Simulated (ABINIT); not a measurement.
# GaP (F-43m): one start, several treatments of the self-energy, part 2 of 3

How much does the gap of GaP (F-43m) depend on the approximation to the self-energy?

ABINIT 10.8.3.22 (patched build); LDA and many-body steps on it, plane waves. Known limits of the many-body steps: not at the basis limit; exchange with frozen shells missing; no spin-orbit coupling; coarse k mesh.

So far. Step 5 (G0W0, Hybertsen-Louie plasmon pole): Against G0W0 in ABINIT (4×4×4 mesh, 51 bands, screening to 122.5 eV, Godby-Needs plasmon pole), the gap moves by +0.038 eV. Step 6 (G0W0, von der Linden-Horsch plasmon pole): Against G0W0 in ABINIT (4×4×4 mesh, 51 bands, screening to 122.5 eV, Godby-Needs plasmon pole), the gap moves by +0.011 eV.

## Step 7: G0W0, Engel-Farid plasmon pole

Level of this step: G0W0 on LDA, plane waves, norm-conserving pseudopotentials (ABINIT).

Contents of run.abi:

```
acell 3*1.0 Angstrom
rprim 
  0.000000000000 2.725250000000 2.725250000000
  2.725250000000 0.000000000000 2.725250000000
  2.725250000000 2.725250000000 0.000000000000
ntypat 2
znucl 31 15
natom 2
typat 1 2
xred 
  0.000000000000 0.000000000000 0.000000000000
  0.250000000000 0.250000000000 0.250000000000
pp_dirpath "pseudos"
pseudos "Ga.upf, P.upf"
ecut 36
ngkpt 4 4 4
nshiftk 1
shiftk 0 0 0
kptopt 1
chksymbreak 0
istwfk *1
occopt 1
irdwfk 1
optdriver 4
nband 51
gwcalctyp 0
ecutsigx 36
symsigma 1
nkptgw 2
kptgw 
  0.0000000000 0.0000000000 0.0000000000
  0.5000000000 0.0000000000 0.0000000000
bdgw 
  7 13
  8 12
ecuteps 4.5
irdscr 1
ppmodel 4
indata_prefix "in"
outdata_prefix "out"
tmpdata_prefix "tmp"
```

Run with:

```console
$ abinit run.abi > log
```

The program printed:

```text
.Version 10.8.3.22 of ABINIT. v10.8.2 released Aug 2026.

 Symmetries : space group F-4 3 m (#216); Bravais cF (face-center cubic)
[... echo of the input left out ...]
== DATASET  1 ==================================================================
-   mpi_nproc: 1, omp_nthreads: -1 (-1 if OMP is not activated)

--- !DatasetInfo
iteration_state: {dtset: 1, }
dimensions: {natom: 2, nkpt: 8, mband: 51, nsppol: 1, nspinor: 1, nspden: 1, mpw: 2832, }
cutoff_energies: {ecut:  36.0, pawecutdg:  -1.0, }
[...]
Band     E0 <VxcDFT>   SigX SigC(E0)      Z dSigC/dE  Sig(E)    E-E0       E
[...]
11   8.848 -10.793  -5.927  -4.309   0.803  -0.246 -10.346   0.448   9.296
       12   8.848 -10.793  -5.927  -4.309   0.803  -0.246 -10.346   0.448   9.296

== END DATASET(S) ==============================================================
================================================================================

 -outvars: echo values of variables after computation  --------
           etotal      0.0000000000E+00
            nband          51
             nkpt           8
          spgroup         216
 [... the other variables as echoed above ...]

 Calculation completed.
```

Run time: 5.7 s. Hardware: 1 MPI rank of Arm Neoverse V1, shared host; peak memory 0.21 GiB.

Numbers from this step:

```yaml
g0w0_gap_on_the_points_computed: 2.194 eV
starting_gap_on_the_mesh: 1.498 eV
k_of_the_valence_top: 0, 0, 0
k_of_the_conduction_bottom: 0.5, 0, 0
least_direct_g0w0_gap_on_the_computed_points: 2.262 eV
```

Against G0W0 in ABINIT (4×4×4 mesh, 51 bands, screening to 122.5 eV, Godby-Needs plasmon pole), the gap moves by −0.041 eV.

## Step 8: One-shot SEX

This step: one-shot SEX on LDA, plane waves, norm-conserving pseudopotentials.

run.abi: that of step 7 with these lines changed.

```diff
@@ -25,3 +25,3 @@
 nband 51
-gwcalctyp 0
+gwcalctyp 6
 ecutsigx 36
@@ -37,3 +37,2 @@
 irdscr 1
-ppmodel 4
 indata_prefix "in"
```

Run with:

```console
$ abinit run.abi > log
```

The program printed:

```text
.Version 10.8.3.22 of ABINIT. v10.8.2 released Aug 2026.

 Symmetries : space group F-4 3 m (#216); Bravais cF (face-center cubic)
[... echo of the input left out ...]
== DATASET  1 ==================================================================
-   mpi_nproc: 1, omp_nthreads: -1 (-1 if OMP is not activated)

--- !DatasetInfo
iteration_state: {dtset: 1, }
dimensions: {natom: 2, nkpt: 8, mband: 51, nsppol: 1, nspinor: 1, nspden: 1, mpw: 2832, }
cutoff_energies: {ecut:  36.0, pawecutdg:  -1.0, }
[...]
Band     E0 <VxcDFT>   SigX SigC(E0)      Z dSigC/dE  Sig(E)    E-E0       E
[...]
11   8.848 -10.793  -5.927   3.036   1.000   0.000  -2.891   7.902  16.750
       12   8.848 -10.793  -5.927   3.036   1.000   0.000  -2.891   7.902  16.750

== END DATASET(S) ==============================================================
================================================================================

 -outvars: echo values of variables after computation  --------
           etotal      0.0000000000E+00
            nband          51
             nkpt           8
          spgroup         216
 [... the other variables as echoed above ...]

 Calculation completed.
```

It took 3.4 s on 1 MPI rank; peak memory 0.19 GiB.

Numbers from this step:

```
quasiparticle gap on the points computed              : 1.619 eV
starting gap on the mesh                              : 1.498 eV
k of the valence top                                  : 0, 0, 0
k of the conduction bottom                            : 0.5, 0, 0
least direct quasiparticle gap on the computed points : 2.294 eV
```

Against G0W0 in ABINIT (4×4×4 mesh, 51 bands, screening to 122.5 eV, Godby-Needs plasmon pole), the gap moves by −0.616 eV.

## Step 9: One-shot COHSEX

This step: one-shot COHSEX on LDA, plane waves, norm-conserving pseudopotentials.

run.abi: that of step 8 with these lines changed.

```diff
@@ -25,3 +25,3 @@
 nband 51
-gwcalctyp 6
+gwcalctyp 7
 ecutsigx 36
```

Run with:

```console
$ abinit run.abi > log
```

The program printed:

```text
.Version 10.8.3.22 of ABINIT. v10.8.2 released Aug 2026.

 Symmetries : space group F-4 3 m (#216); Bravais cF (face-center cubic)
[... echo of the input left out ...]
== DATASET  1 ==================================================================
-   mpi_nproc: 1, omp_nthreads: -1 (-1 if OMP is not activated)

--- !DatasetInfo
iteration_state: {dtset: 1, }
dimensions: {natom: 2, nkpt: 8, mband: 51, nsppol: 1, nspinor: 1, nspden: 1, mpw: 2832, }
cutoff_energies: {ecut:  36.0, pawecutdg:  -1.0, }
[...]
Band     E0 <VxcDFT>   SigX SigC(E0)      Z dSigC/dE  Sig(E)    E-E0       E
[...]
11   8.848 -10.793  -5.927  -5.892   1.000   0.000 -11.818  -1.025   7.823
       12   8.848 -10.793  -5.927  -5.892   1.000   0.000 -11.818  -1.025   7.823

== END DATASET(S) ==============================================================
================================================================================

 -outvars: echo values of variables after computation  --------
           etotal      0.0000000000E+00
            nband          51
             nkpt           8
          spgroup         216
 [... the other variables as echoed above ...]

 Calculation completed.
```

The job ended after 3.5 s (1 MPI rank; peak memory 0.19 GiB).

This step gave:

```yaml
quasiparticle_gap_on_the_points_computed: 2.659 eV
starting_gap_on_the_mesh: 1.498 eV
k_of_the_valence_top: 0, 0, 0
k_of_the_conduction_bottom: 0, 0, 0
least_direct_quasiparticle_gap_on_the_computed_points: 2.659 eV
```

Against G0W0 in ABINIT (4×4×4 mesh, 51 bands, screening to 122.5 eV, Godby-Needs plasmon pole), the gap moves by +0.424 eV.

## Step 10: One-shot Hartree-Fock

This step: one-shot Hartree-Fock on LDA, plane waves, norm-conserving pseudopotentials.

run.abi: that of step 9 with these lines changed.

```diff
@@ -24,4 +24,4 @@
 optdriver 4
-nband 51
-gwcalctyp 7
+nband 13
+gwcalctyp 5
 ecutsigx 36
@@ -35,4 +35,4 @@
   8 12
-ecuteps 4.5
-irdscr 1
+ixc_sigma 40
+fftgw 31
 indata_prefix "in"
```

Run with:

```console
$ abinit run.abi > log
```

The program printed:

```text
.Version 10.8.3.22 of ABINIT. v10.8.2 released Aug 2026.

 Symmetries : space group F-4 3 m (#216); Bravais cF (face-center cubic)
[... echo of the input left out ...]
== DATASET  1 ==================================================================
-   mpi_nproc: 1, omp_nthreads: -1 (-1 if OMP is not activated)

--- !DatasetInfo
iteration_state: {dtset: 1, }
dimensions: {natom: 2, nkpt: 8, mband: 13, nsppol: 1, nspinor: 1, nspden: 1, mpw: 2832, }
cutoff_energies: {ecut:  36.0, pawecutdg:  -1.0, }
[...]
Band     E0 <VxcDFT>   SigX SigC(E0)      Z dSigC/dE  Sig(E)    E-E0       E
[...]
11   8.848 -10.793  -5.927   0.000   1.000   0.000  -5.927   4.867  13.715
       12   8.848 -10.793  -5.927   0.000   1.000   0.000  -5.927   4.867  13.715

== END DATASET(S) ==============================================================
================================================================================

 -outvars: echo values of variables after computation  --------
           etotal      0.0000000000E+00
            nband          13
             nkpt           8
          spgroup         216
 [... the other variables as echoed above ...]

 Calculation completed.
```

The job ended after 3.2 s (1 MPI rank; peak memory 0.17 GiB).

This step gave:

* quasiparticle gap on the points computed: 7.669 eV
* starting gap on the mesh: 1.498 eV
* k of the valence top: 0, 0, 0
* k of the conduction bottom: 0.5, 0, 0
* least direct quasiparticle gap on the computed points: 8.015 eV

Against G0W0 in ABINIT (4×4×4 mesh, 51 bands, screening to 122.5 eV, Godby-Needs plasmon pole), the gap moves by +5.434 eV.

## Step 11: Screening, 4×4×4 mesh, 51 bands, screening to 122.5 eV

This step: RPA screening on LDA, plane waves, norm-conserving pseudopotentials.

run.abi: that of step 10 with these lines changed.

```diff
@@ -23,16 +23,14 @@
 irdwfk 1
-optdriver 4
-nband 13
-gwcalctyp 5
-ecutsigx 36
-symsigma 1
-nkptgw 2
-kptgw 
-  0.0000000000 0.0000000000 0.0000000000
-  0.5000000000 0.0000000000 0.0000000000
-bdgw 
-  7 13
-  8 12
-ixc_sigma 40
-fftgw 31
+optdriver 3
+nband 51
+ecuteps 4.5
+inclvkb 2
+awtr 1
+symchi 1
+gwcalctyp 2
+nfreqre 16
+freqremax 40 eV
+nfreqim 8
+spmeth 1
+nomegasf 120
 indata_prefix "in"
```

Run with:

```console
$ abinit run.abi > log
```

The program printed:

```text
.Version 10.8.3.22 of ABINIT. v10.8.2 released Aug 2026.

 Symmetries : space group F-4 3 m (#216); Bravais cF (face-center cubic)
[... echo of the input left out ...]
== DATASET  1 ==================================================================
-   mpi_nproc: 1, omp_nthreads: -1 (-1 if OMP is not activated)

--- !DatasetInfo
iteration_state: {dtset: 1, }
dimensions: {natom: 2, nkpt: 8, mband: 51, nsppol: 1, nspinor: 1, nspden: 1, mpw: 2832, }
cutoff_energies: {ecut:  36.0, pawecutdg:  -1.0, }
electrons: {nelect:   1.80000000E+01, charge:   0.00000000E+00, occopt:   1.00000000E+00, tsmear:   1.00000000E-02, }

 SCREENING: Calculation of the susceptibility and dielectric matrices

 Based on a program developped by R.W. Godby, V. Olevano, G. Onida, and L. Reining.
 Incorporated in ABINIT by V. Olevano, G.-M. Rignanese, and M. Torrent.
.Using double precision arithmetic ; gwpc =  8

[... cell and pseudopotentials left out ...]
--------------------------------------------------------------------------------

 ==== K-mesh for the wavefunctions ====
 Number of points in the irreducible wedge :     8
[... list of points left out ...]
 Together with 24 symmetry operations and time-reversal symmetry
 yields    64 points in the full Brillouin Zone.

 ==== Q-mesh for the screening function ====
 Number of points in the irreducible wedge :     8
[... list of points left out ...]
 Together with 24 symmetry operations and time-reversal symmetry
 yields    64 points in the full Brillouin Zone.

 setmesh: FFT mesh size selected  =    27x   27x   27
          total number of points  =        19683

 vcoul_init : cutoff-mode = AUXILIARY_FUNCTION
 q-points for optical limit:   1
     1)      0.000010    0.000020    0.000030

- screening: taking advantage of time-reversal symmetry
- Maximum band index for partially occupied states nbvw = 9
- Remaining bands to be divided among processors   nbcw = 42
- Number of bands treated by each node ~42

 Number of electrons calculated from density =   18.0000; Expected =   18.0000
 average of density, n =  0.065891
 r_s =    1.5359
 omega_plasma =   24.7610 [eV]

 calculating chi0 at frequencies [eV] :
  1    0.000000E+00    0.000000E+00
  2    2.666667E+00    0.000000E+00
  3    5.333333E+00    0.000000E+00
[...]
23    0.000000E+00    6.306208E+01
 24    0.000000E+00    8.879210E+01

--------------------------------------------------------------------------------
  q-point number  1        q = ( 0.000000, 0.000000, 0.000000) [r.l.u.]
--------------------------------------------------------------------------------
[... chi0 elements left out ...]
  [... further frequencies ...]

 No. of calculated frequencies >  15, stop printing
 For q-point:  0.000010 0.000020 0.000030
  dielectric constant =  21.1344
  dielectric constant without local fields =  22.9089

  Average fulfillment of the sum rule on Im[epsilon] for q-point    1 :     45.29  [%]
[... wings left out ...]
  q-point number  2        q = ( 0.250000, 0.000000, 0.000000) [r.l.u.]
--------------------------------------------------------------------------------
[... chi0 elements left out ...]
  [... further frequencies ...]

 No. of calculated frequencies >  15, stop printing
  Average fulfillment of the sum rule on Im[epsilon] for q-point    2 :     57.48  [%]

 [... 6 further q-points ...]
```

Wall time 36 s (1 MPI rank); peak memory 0.25 GiB.

Numbers from this step:

* ε∞ with local fields, on this mesh, along the program's q direction: 21.13
* the same without local fields: 22.91
* plasma frequency: 24.76 eV
* plane waves in the screening matrix: 137

## Step 12: G0W0, contour deformation

This step: G0W0 on LDA, plane waves, norm-conserving pseudopotentials.

run.abi: that of step 11 with these lines changed.

```diff
@@ -23,14 +23,16 @@
 irdwfk 1
-optdriver 3
+optdriver 4
 nband 51
+gwcalctyp 2
+ecutsigx 36
+symsigma 1
+nkptgw 2
+kptgw 
+  0.0000000000 0.0000000000 0.0000000000
+  0.5000000000 0.0000000000 0.0000000000
+bdgw 
+  7 13
+  8 12
 ecuteps 4.5
-inclvkb 2
-awtr 1
-symchi 1
-gwcalctyp 2
-nfreqre 16
-freqremax 40 eV
-nfreqim 8
-spmeth 1
-nomegasf 120
+irdscr 1
 indata_prefix "in"
```

Run with:

```console
$ abinit run.abi > log
```

The program printed:

```text
.Version 10.8.3.22 of ABINIT. v10.8.2 released Aug 2026.

 Symmetries : space group F-4 3 m (#216); Bravais cF (face-center cubic)
[... echo of the input left out ...]
== DATASET  1 ==================================================================
-   mpi_nproc: 1, omp_nthreads: -1 (-1 if OMP is not activated)

--- !DatasetInfo
iteration_state: {dtset: 1, }
dimensions: {natom: 2, nkpt: 8, mband: 51, nsppol: 1, nspinor: 1, nspden: 1, mpw: 2832, }
cutoff_energies: {ecut:  36.0, pawecutdg:  -1.0, }
[...]
Band     E0 <VxcDFT>   SigX SigC(E0)      Z dSigC/dE  Sig(E)    E-E0       E
[...]
12   8.848 -10.793  -5.927  -4.187   0.766  -0.306 -10.273   0.520   9.368
       12   0.000   0.000   0.000  -0.017   0.000   0.000  -0.013  -0.013  -0.013

== END DATASET(S) ==============================================================
================================================================================

 -outvars: echo values of variables after computation  --------
           etotal      0.0000000000E+00
            nband          51
             nkpt           8
          spgroup         216
 [... the other variables as echoed above ...]

 Calculation completed.
```

Elapsed: 7.9 s, on 1 MPI rank; peak memory 0.27 GiB.

Numbers from this step:

- G0W0 gap on the points computed: 2.195 eV
- starting gap on the mesh: 1.498 eV
- k of the valence top: 0, 0, 0
- k of the conduction bottom: 0.5, 0, 0
- least direct G0W0 gap on the computed points: 2.285 eV

Against G0W0 in ABINIT (4×4×4 mesh, 51 bands, screening to 122.5 eV, Godby-Needs plasmon pole), the gap moves by −0.040 eV.

[end of part 2 of 3]

[Paths, hosts, dates, memory and timing lines, banners, echoed tables and standing remarks are left out of the program output.]

[Logs are printed without paths, hosts, clocks, repeated set-up lines and the standing remarks that a program may print on its own settings, such as how far it seeks lower states.]

[Runs of the session that timed out or met a known fault of the program may be left out.]

[Hosts, paths, dates, database ids (printed as entryN), source tags and the programs' standing remarks are cut or masked in the printed files.]

[G0W0 gaps are taken among the corrected bands and points alone; a level outside them can change the order at an edge.]

[Where the unnamed code stands beside ABINIT at settings called matched, ABINIT's density can come from a denser mesh and the files from another edition; pairs whose starting gaps differed by over 0.03 eV were left out, so agreement reads better than it is.]
